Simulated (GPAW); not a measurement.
Planning a run of GPAW 26.7.0 on CdS (Hawleyite). The input:

```python
import json
import numpy as np
from gpaw.mpi import world
from gpaw.response.g0w0 import G0W0

gw = G0W0('full.gpw',
    filename='gw',
    kpts=[0],
    bands=(7, 11),
    ecut=300.0,
    integrate_gamma='WS',
    ppa=True,
    ecut_extrapolation=True)
gw.calculate()
res = {mode: {k: v for k, v in r.items() if k != 'sigma_eskwn'}
       for mode, r in gw.all_results.items()}

if world.rank == 0:
    with open('result.json', 'w') as f:
        json.dump(res, f, default=lambda x: x.tolist())
```

```sh
mpirun -n 4 gpaw python run.py
```

The stored states that it reads are on a 6×6×6 mesh. It takes space group F-43m (No. 216, cubic). Conventional cell: a = 5.833 Å, b = 5.833 Å, c = 5.833 Å, α = 90.00°, β = 90.00°, γ = 90.00°. Nearest to Cd lie 4 S at 2.53 Å. S has 4 Cd at 2.53 Å nearest. Farther neighbours and most contacts between anions are not listed.

**Question.** How long will it take on 4 MPI ranks of Arm Neoverse V2, shared host, and how much memory?

It took 49 min; on shared hardware allow 25 min to 1.6 h. Peak host memory was 1.9 GiB.

The screening grows as filled bands × empty bands × pairs of k points, times the square of the screening basis for the matrix.

[Paths, hosts, dates, memory and timing lines, banners, echoed tables and standing remarks are left out of the program output.]

[Logs are printed without paths, hosts, clocks, repeated set-up lines and the standing remarks that a program may print on its own settings, such as how far it seeks lower states.]

[Runs of the session that timed out or met a known fault of the program may be left out.]

[Hosts, paths, dates, database ids (printed as entryN), source tags and the programs' standing remarks are cut or masked in the printed files.]
